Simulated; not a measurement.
**Collinear magnetic orders of AlNi**

Does AlNi prefer parallel or opposed moments?

Method: PBEsol; plane-wave spin-polarised DFT, collinear, PAW, self-consistent single point; PAW set soft_1.

The database entry behind the starting cell differs from later determinations by our own check (about 0.2 % short), so it need not match the best structure at ambient conditions.

## (1) Set-up

The structure is cubic, space group Pm-3m (No. 221). The conventional cell has a = 2.881 Å, b = 2.881 Å, c = 2.881 Å, α = 90.00°, β = 90.00°, γ = 90.00°. Al has 8 Ni at 2.50 Å nearest. Ni has 8 Al at 2.50 Å nearest. Farther neighbours are not listed.

Coordinates:

```cif
data_structure
_symmetry_space_group_name_H-M 'P 1'
_symmetry_Int_Tables_number 1
_cell_length_a 2.8810
_cell_length_b 2.8810
_cell_length_c 2.8810
_cell_angle_alpha 90.000
_cell_angle_beta 90.000
_cell_angle_gamma 90.000
_cell_volume 23.91
loop_
_atom_site_label
_atom_site_type_symbol
_atom_site_fract_x
_atom_site_fract_y
_atom_site_fract_z
_atom_site_occupancy
Al1 Al 0.00000 0.00000 0.00000 1
Ni2 Ni 0.50000 0.50000 0.50000 1
```

## (2) Start 1: ferro +

A self-consistent run from these starting moments shows which magnetic state they lead to.

All moments start parallel, the simplest order.

File input.yaml:

```yaml
crystal:
  lattice:
    - [2.881, 0.0, 0.0]
    - [0.0, 2.881, 0.0]
    - [0.0, 0.0, 2.881]
  atoms:
    - { symbol: Al, position: [0.0, 0.0, 0.0] }
    - { symbol: Ni, position: [0.5, 0.5, 0.5], spin: 1.0 }
magnetization:
  spin_polarized: true
kpoints:
  mp_grid: { grid: [14, 14, 14] }
hamiltonian:
  xc: pbesol
  pseudopotentials: { kind: paw, paw: { folder: soft_1 }, xc_functional: pbe }
scf:
  occupations: { method: fermi_dirac, width: 0.1 }
  lower_state_search: "off"
checkpoint:
  write: ground.run
  compress: false
  write_wavefunctions: false
  write_every: 100000
```

The run is started by

```console
dft run input.yaml --threads 4 --pin off --max-ram 8192MiB --backend cpu --events-out ev --progress --plain --runs-dir out
```

Numbers of over 12 decimals in the logs are rounded to 6 here.

The log of the run:

```text
Engine: dft, aarch64-unknown-linux-gnu
Pseudopotentials: kind: paw
Pseudopotential: Al, paw, valence charge 3, recommended cutoff 420 eV (normal), soft_1/Al.paw
Pseudopotential: Ni, paw, valence charge 18, recommended cutoff 420 eV (normal), soft_1/Ni.paw
Functional definition: PBEsol
  exchange = pbesol_x
  correlation = pbesol_c
Crystal: 2 atoms, lattice volume = 23.913 Å³
Basis set: ecut = 420 eV, 461 PW (Γ)
Bands: 15, of which v1, the nominal top of the filled ones, is band 11 counted from 1 (10 counted from 0)
Symmetry: 48 space group operations
Space group: Pm-3m (ITA 221), of the structure as read, at distance tolerance 2.9e-5 Å
Magnetic group: BNS 221.92 (UNI 1594), of the structure as read, at distance tolerance 2.9e-5 Å
k-points: 120 of 2744
Non-local potential: Al, projectors of the file, l = 0: 2, l = 1: 2, l = 2: 1
Non-local potential: Ni, projectors of the file, l = 0: 3, l = 1: 2, l = 2: 3, l = 3: 1
PAW form: soft (Blöchl's): semilocal exchange-correlation on the pseudo side does not see the compensation charge
PAW frozen core: Al, regenerated for the run's functional, and the local potential with it (the file was generated under x = pbe(κ = 0.804, μ = 0.219515), c = pbe(β = 0.066725))
PAW frozen core: Ni, regenerated for the run's functional, and the local potential with it (the file was generated under x = pbe(κ = 0.804, μ = 0.219515), c = pbe(β = 0.066725))
PAW one-centre angular grid: Al, 110 points (default); XC on 64 Gauss nodes
PAW one-centre angular grid: Ni, 590 points (default); XC on 64 Gauss nodes
Initial density: superposition of atomic densities (chi_scale 0.1, normalization cell)
Starting moments: Σ|m| = 1 μB on 1 of 2 sites
Initial wavefunctions: pseudopotential atomic-orbital guess
Functional: x = pbesol(κ = 0.804, μ = 0.123457), c = pbesol(β = 0.046)
SCF iter   1: F=—  HF=-6331.179844 eV  |F-HF|=—  |Δ(HF+E_count)|=         —  Δρ=1.15e-1 (↑3.42e-2 ↓1.15e-1)  dr2=2.00e0  dr2_m=1.12e0  M=0.172 μB ∫|m|=0.249 μB  β_m=0.30  ethr=3.10e-3  ⟨swp⟩=4.1  Hψ=16049  notcnv=0
preconditioner: auto → none  [metal: Δε(μ)=0.008 eV  Ē_g=10.224 eV  σ=0.100 eV  W_gap=0.02  n_scr=6 (ndim 8)  ℏωp=27.4 eV  f_vac=0.000  D(μ)=0.64/eV (n_scr^D=6)  sad-step TF]
SCF iter   2: F=—  HF=-6331.005020 eV  |F-HF|=—  |Δ(HF+E_count)|=   1.75e-1  Δρ=6.26e-2 (↑6.26e-2 ↓4.03e-2)  dr2=2.96e-1  dr2_m=5.21e-1  M=0.190 μB ∫|m|=0.265 μB  β_m=0.30  ethr=3.10e-3  ⟨swp⟩=2.5  Hψ=8073  notcnv=0  defer=21
SCF iter   3: F=—  HF=-6330.909813 eV  |F-HF|=—  |Δ(HF+E_count)|=   9.52e-2  Δρ=4.23e-2 (↑3.85e-2 ↓4.23e-2)  dr2=1.41e-1  dr2_m=3.40e-1  M=0.150 μB ∫|m|=0.216 μB  β_m=0.30  ethr=1.41e-3  ⟨swp⟩=2.7  Hψ=6697  notcnv=0  defer=20
SCF iter   4: F=—  HF=-6330.848534 eV  |F-HF|=—  |Δ(HF+E_count)|=   6.13e-2  Δρ=3.35e-2 (↑3.35e-2 ↓2.58e-2)  dr2=1.23e-2  dr2_m=1.92e-1  M=0.138 μB ∫|m|=0.197 μB  β_m=0.30  ethr=6.71e-4  ⟨swp⟩=2.0  Hψ=6185  notcnv=0  defer=20
SCF iter   5: F=—  HF=-6330.860322 eV  |F-HF|=—  |Δ(HF+E_count)|=   1.18e-2  Δρ=2.56e-2 (↑2.56e-2 ↓2.28e-2)  dr2=1.85e-3  dr2_m=1.28e-1  M=0.114 μB ∫|m|=0.164 μB  β_m=0.30  ethr=5.86e-5  ⟨swp⟩=1.4  Hψ=5425  notcnv=0  defer=20
SCF iter   6: F=—  HF=-6330.867899 eV  |F-HF|=—  |Δ(HF+E_count)|=   7.58e-3  Δρ=2.03e-2 (↑2.03e-2 ↓1.90e-2)  dr2=3.50e-4  dr2_m=8.49e-2  M=0.095 μB ∫|m|=0.138 μB  β_m=0.30  ethr=8.80e-6  ⟨swp⟩=2.2  Hψ=5044  notcnv=0  defer=20
SCF iter   7: F=—  HF=-6330.872626 eV  |F-HF|=—  |Δ(HF+E_count)|=   4.73e-3  Δρ=1.61e-2 (↑1.61e-2 ↓1.61e-2)  dr2=1.99e-6  dr2_m=5.69e-2  M=0.079 μB ∫|m|=0.116 μB  β_m=0.30  ethr=1.67e-6  ⟨swp⟩=2.1  Hψ=4890  notcnv=0  defer=20
Mixer restart at iter 7: flushing history
spin-set hold released at iteration 7 (site moments contracting): the magnetisation degrees of freedom join the quasi-Newton model from the next iteration; the mixer history was flushed
SCF iter   8: F=—  HF=-6330.875808 eV  |F-HF|=—  |Δ(HF+E_count)|=   3.18e-3  Δρ=1.33e-2 (↑1.31e-2 ↓1.33e-2)  dr2=6.44e-6  dr2_m=3.83e-2  M=0.065 μB ∫|m|=0.098 μB  β_m=0.48  ethr=9.49e-9  ⟨swp⟩=3.0  Hψ=7070  notcnv=0  defer=20
SCF iter   9: F=—  HF=-6330.882084 eV  |F-HF|=—  |Δ(HF+E_count)|=   6.28e-3  Δρ=5.08e-3 (↑5.08e-3 ↓2.65e-3)  dr2=9.70e-4  dr2_m=3.27e-3  M=0.021 μB ∫|m|=0.033 μB  β_m=0.51  ethr=9.49e-9  ⟨swp⟩=3.1  Hψ=8285  notcnv=0  defer=20
SCF iter  10: F=—  HF=-6330.882777 eV  |F-HF|=—  |Δ(HF+E_count)|=   6.93e-4  Δρ=2.05e-3 (↑1.32e-3 ↓2.05e-3)  dr2=1.68e-3  dr2_m=5.80e-5  M=0.003 μB ∫|m|=0.008 μB  β_m=0.38  ethr=9.49e-9  ⟨swp⟩=3.3  Hψ=8092  notcnv=0  defer=20
SCF iter  11: F=—  HF=-6330.882604 eV  |F-HF|=—  |Δ(HF+E_count)|=   1.73e-4  Δρ=3.13e-4 (↑3.13e-4 ↓3.02e-4)  dr2=3.76e-7  dr2_m=2.06e-5  M=0.002 μB ∫|m|=0.005 μB  β_m=0.69  ethr=9.49e-9  ⟨swp⟩=3.0  Hψ=7412  notcnv=0  defer=20
SCF iter  12: F=—  HF=-6330.882644 eV  |F-HF|=—  |Δ(HF+E_count)|=   4.10e-5  Δρ=5.84e-5 (↑3.06e-5 ↓5.84e-5)  dr2=1.45e-7  dr2_m=3.89e-7  M=-0.000 μB ∫|m|=0.000 μB  β_m=0.73  ethr=4.76e-10  ⟨swp⟩=3.2  Hψ=9734  notcnv=0
iter 13 did not close the SCF: its close was put off for a magnetic moment that had not settled (scf_convergence_deferred on its scf_iter line)
SCF iter  13: F=-6330.882645 eV  HF=-6330.882645 eV  |F-HF|=1.02e-8  |Δ(HF+E_count)|=   2.74e-7  Δρ=6.96e-6 (↑4.56e-6 ↓6.96e-6)  dr2=1.31e-9  dr2_m=6.42e-9  M=0.000 μB ∫|m|=0.000 μB  β_m=0.80  ethr=4.76e-10  ⟨swp⟩=2.7  Hψ=7547  notcnv=0
iter 14 did not close the SCF: its close was put off for a magnetic moment that had not settled (scf_convergence_deferred on its scf_iter line)
SCF iter  14: F=-6330.882645 eV  HF=-6330.882645 eV  |F-HF|=3.47e-9  |Δ(HF+E_count)|=   1.51e-8  Δρ=3.71e-6 (↑3.71e-6 ↓2.06e-6)  dr2=3.69e-9  dr2_m=4.22e-10  M=0.000 μB ∫|m|=0.000 μB  β_m=0.81  ethr=6.22e-12  ⟨swp⟩=1.1  Hψ=10826  notcnv=0
SCF iter  15: F=-6330.882645 eV  HF=-6330.882645 eV  |F-HF|=6.73e-11  |Δ(HF+E_count)|=  3.00e-10  Δρ=5.91e-7 (↑3.99e-7 ↓5.91e-7)  dr2=1.19e-10  dr2_m=1.73e-11  M=0.000 μB ∫|m|=0.000 μB  ethr=6.22e-12  ⟨swp⟩=1.0  Hψ=10129  notcnv=0
WARN: the starting moments were not kept: the SCF closed with an absolute magnetisation of 3.9e-6 μB, where they sum to 1 μB in size (1 site). That is at most 0.1 of that sum. Measured as dr2_m measures the in/out step, that magnetisation stands 9.5e-12 eV from none, at or under the dr2_threshold of 1.0e-7 eV: it is no larger than a step whose dr2_m would equal this threshold. The system may hold no moment; this SCF  [...]
SCF 1 converged in 15 iterations: F = -6330.882645 eV  dr2 = 1.19e-10
  greatest PAW one-centre occupation: 1.001 electrons in one spin orbital (limit 2), on the Ni atom at site 1 (counted from 0), in its partial waves of l = 1
SCF converged after 15 iterations
Magnetization: 0.0000 μB (10.5000 up, 10.5000 down)
Absolute magnetization: 0.0000 μB (∫|ρ↑−ρ↓|, with the PAW one-centre terms)
Spin contamination: 0.0000 ħ² per cell (⟨S²⟩ above its minimum at these occupations)
Per-site moments (μB) at R_I (Å): [(4.876650363433139e-7, 1.029195), (7.760772734198036e-7, 1.029195)]
Free energy (F): -6330.882645 eV
Harris-Foulkes:  -6330.882645 eV  (|F-HF|=6.73e-11)
Internal energy: -6330.853735 eV  (E = F + TS)
E sigma→0 (E₀):  -6330.868190 eV
Entropy (-TS):   -0.028910 eV (-14.455 meV/atom)
Fermi energy:    13.738573 eV
--- Per-component energies (eV) ---
  E_band       = -339.856283
  E_kinetic    = 368.296728
  E_local      = -3746.660832  (includes V_loc(G=0)·N_el)
  E_nonlocal   = -105.551801
  E_hartree    = 1962.561422
  E_xc         = -151.388168
  E_vxc        = -177.102348  (∫ρ·V_xc dr)
  E_paw        = -2080.714015  (= ΣΔE_a)
  E_vpaw       = -603.960777  (= ΣTr[D̂ρ^β])
  E_aug_tail   = 0.000877  (compensation charges beyond the density's cutoff)
  E_ewald      = -2577.614375
  E_core_change = 0.216428  (= ΣΔE_core)
  E_smearing   = -0.028910  (= −TS)
  E_closure    = -0.000000  (closes the sum)
  Σ components = -6330.882645   (vs F -6330.882645, Δ=0.00e0)
```

Elapsed: 1.8 s, on 4 threads of Arm Neoverse V2, shared host; peak memory 0.3 GiB; 6.3 s of CPU time.

The column dr2 measures how far the density is from self-consistency, as an energy; F and HF (Harris–Foulkes) agree once it is small.

The site moment vanishes on all atoms.

The run ends non-magnetic by the rule used here (no moment over 0.15 μB; the largest is 0.000).

## (3) Run 2 (antiferro q=(1/2,1/2,1/2) +−)

Wavevectors q are in fractions of the reciprocal vectors of the first cell as typed.

Opposed moments come next; the k mesh has the same density, so that energies compare.

The cell is doubled to 4 atoms to hold this order.

input.yaml, the sections that differ from step 2:

```yaml
crystal:
  lattice:
    - [5.762, 0.0, 0.0]
    - [2.881, 2.881, 0.0]
    - [2.881, 0.0, 2.881]
  atoms:
    - { symbol: Al, position: [0.0, 0.0, 0.0] }
    - { symbol: Al, position: [0.5, 0.0, 0.0] }
    - { symbol: Ni, position: [0.75, 0.5, 0.5], spin: 1.0 }
    - { symbol: Ni, position: [0.25, 0.5, 0.5], spin: -1.0 }
kpoints:
  mp_grid: { grid: [7, 14, 14] }
# magnetization, hamiltonian, scf, checkpoint: as in step 2
```

The log of the run:

```text
[...]
Crystal: 4 atoms, lattice volume = 47.826 Å³
Basis set: ecut = 420 eV, 941 PW (Γ)
Bands: 27, of which v1, the nominal top of the filled ones, is band 21 counted from 1 (20 counted from 0)
Symmetry: 48 space group operations
[...]
k-points: 60 of 1372
[...]
Starting moments: Σ|m| = 2 μB on 2 of 4 sites
Starting magnetic order: antiferromagnet; a translation exchanges its spin sublattices: spin-degenerate at every k-point
[...]
SCF iter   1: F=—  HF=-12662.364906 eV  |F-HF|=—  |Δ(HF+E_count)|=         —  Δρ=8.44e-2 (↑8.44e-2 ↓8.44e-2)  dr2=4.05e0  dr2_m=2.21e0  M=0.000 μB ∫|m|=0.465 μB  β_m=0.30  ethr=3.10e-3  ⟨swp⟩=5.0  Hψ=6262  notcnv=0
[...]
spin=Collinear: Kerker preconditioning applied to the charge; magnetization (m = ρ↑ − ρ↓) channel mixes plain (no charge-response kernel on spin).
SCF iter   2: F=—  HF=-12662.005057 eV  |F-HF|=—  |Δ(HF+E_count)|=   3.60e-1  Δρ=5.43e-2 (↑5.43e-2 ↓5.43e-2)  dr2=5.94e-1  dr2_m=1.12e0  M=0.000 μB ∫|m|=0.453 μB  β_m=0.30  ethr=3.10e-3  ⟨swp⟩=2.2  Hψ=3001  notcnv=0  defer=36
[...]
SCF iter  17: F=-12661.765361 eV  HF=-12661.765361 eV  |F-HF|=9.09e-12  |Δ(HF+E_count)|=   1.25e-9  Δρ=1.25e-7 (↑1.25e-7 ↓1.25e-7)  dr2=2.03e-12  dr2_m=6.08e-12  M=0.000 μB ∫|m|=0.000 μB  ethr=1.00e-12  ⟨swp⟩=1.1  Hψ=4265  notcnv=0
[...]
SCF 1 converged in 17 iterations: F = -12661.765361 eV  dr2 = 2.03e-12
[...]
SCF converged after 17 iterations
Magnetization: 0.0000 μB (21.0000 up, 21.0000 down)
Absolute magnetization: 0.0000 μB (∫|ρ↑−ρ↓|, with the PAW one-centre terms)
[...]
Per-site moments (μB) at R_I (Å): [(1.6849757779661194e-18, 1.029195), (-1.6849757779661225e-18, 1.029195), (6.928278053516045e-8, 1.029195), (-6.928278053516007e-8, 1.029195)]
Free energy (F): -12661.765361 eV
[...]
Internal energy: -12661.707541 eV  (E = F + TS)
E sigma→0 (E₀):  -12661.736451 eV
Entropy (-TS):   -0.057820 eV (-14.455 meV/atom)
Fermi energy:    13.738558 eV
[...]
```

The job ended after 2.5 s (4 threads; peak memory 0.38 GiB; 8.5 s of CPU time).

The site moment vanishes on all atoms.

The run ends non-magnetic by the rule used here (no moment over 0.15 μB; the largest is 0.000).

## (4) Summary of results

```yaml
lowest_state_found: non-magnetic
starts_that_kept_a_moment: 0 of 2
```

In words: None of the 2 starts keeps a moment, so these runs find no magnetism at this level; orders in larger cells may still exist. The runs' energies spread over 0.018 meV an atom.

**Limits.** Only free energies at a smearing of 0.1 eV are compared; with states at the Fermi level the differences shift at zero width. Only 1 distinct end states were reached, which is no proof of the ground state: further patterns and wavevectors are not in the ranking. The cell is a database entry; whether it is the phase that this substance takes at low temperature was not checked, so the results belong to this structure alone. The program's own search for lower states was off in the run that this rests on.

[Logs and program files are shortened in this print: banners, set-up blocks, solver, clock and traceback lines can be left out without a mark of their own.]

[Logs are printed without paths, hosts, clocks, repeated set-up lines and the standing remarks that a program may print on its own settings, such as how far it seeks lower states.]

[Hosts, paths, dates, database ids (printed as entryN), source tags and the programs' standing remarks are cut or masked in the printed files.]

[Where a cell is said to come from a database of computed structures, the database is the Materials Project.]
